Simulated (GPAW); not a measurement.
## O K-edge XANES of SrFeO3 (Pm-3m)

It takes space group Pm-3m (No. 221, cubic). The conventional cell has a = 3.829 Å, b = 3.829 Å, c = 3.829 Å, α = 90.00°, β = 90.00°, γ = 90.00°. Nearest to Sr lie 12 O at 2.71 Å. Nearest to Fe lie 6 O at 1.91 Å. Nearest to O lie 2 Fe at 1.91 Å and 4 Sr at 2.71 Å. Farther neighbours and most contacts between anions are not listed.

```xyz
10
Lattice="3.8288 3.8288 0.0000 0.0000 3.8288 3.8288 3.8288 0.0000 3.8288" Properties=species:S:1:pos:R:3 pbc="T T T"
Sr    0.0000    0.0000    0.0000
Sr    3.8288    3.8288    3.8288
Fe    1.9144    1.9144    1.9144
Fe    5.7432    5.7432    5.7432
O     1.9144    1.9144    0.0000
O     1.9144    1.9144    3.8288
O     1.9144    0.0000    1.9144
O     1.9144    3.8288    1.9144
O     0.0000    1.9144    1.9144
O     3.8288    1.9144    1.9144
```

- method: X-ray absorption from dipole matrix elements to empty bands, plane-wave PAW LDA+U (and 1 further level or step)
- program: GPAW 26.7.0
- settings of one run: Hubbard u Fe: 5.3 eV, absorber element O, edge K, core hole XCH, cutoff 500 eV, 5×5×5 k-mesh, smearing width 0.1 eV, collinear spin, charge keyword -1 e, hole distance 5.415 Å, k mesh spectrum 6×6×6, empty bands 80, core width tabulated 0.1559 eV, starting moments 0 0 4 -4 0 0 0 0 0 0 μB
- cost: 4 runs, 32 min in all on 2 MPI ranks of Arm Neoverse N1, shared host (the runs of this entry)
- notes: The unit cell’s mesh shows no gap over 0.35 eV. That is right for a metallic compound; for a small-gap or correlated insulator it would be the fault of the functional or of the assumed magnetic order, and the hole would be screened too well. The holes are only 5.4 Å apart, so the shape is probably not converged with cell size; no larger cell was run here. The mesh is coarse (0.24 Å⁻¹ between points), so small maxima may be mesh ripples. The structure is a computed Materials Project entry and may be a hypothetical form.
- absorber and edge: O K, atom 5 of the ground-state input (counted from 1)
- surroundings: 2 Fe at 1.91 Å (linear, site symmetry 4/mmm)
- highest intensity below 16 eV: 14.3 eV above the zero, height 2.31
- photon energy of the zero (spin-polarised hole, raw): 522.4 eV (LDA puts this hole about 4 eV below PBE, itself good to a few eV)

The O K edge of atom 5, with 2 Fe at 1.91 Å (linear, site symmetry 4/mmm), has its highest intensity of the first 16 eV at 14.3 eV above the zero, near 537 eV in photon energy (LDA puts this hole about 4 eV below PBE, itself good to a few eV), 2.3 times the mean level of the first 20 eV (Gaussian full width 0.9 eV up to 4 eV, rising linearly to 3.5 eV at 25 eV). 1 further run of this session is left out of this account as redundant.

[Logs are printed without paths, hosts, clocks, repeated set-up lines and the standing remarks that a program may print on its own settings, such as how far it seeks lower states.]

[Hosts, paths, dates, database ids (printed as entryN), source tags and the programs' standing remarks are cut or masked in the printed files.]

[Lists of maxima count a maximum above −3 eV only where it reaches 4 % of the highest in the window and stands out from its surroundings by 2 % of it (1.5 % where it reaches 55 %); shoulders and weaker maxima are passed over, and of the rest the first, up to two pre-edge ones and the few strongest are named.]
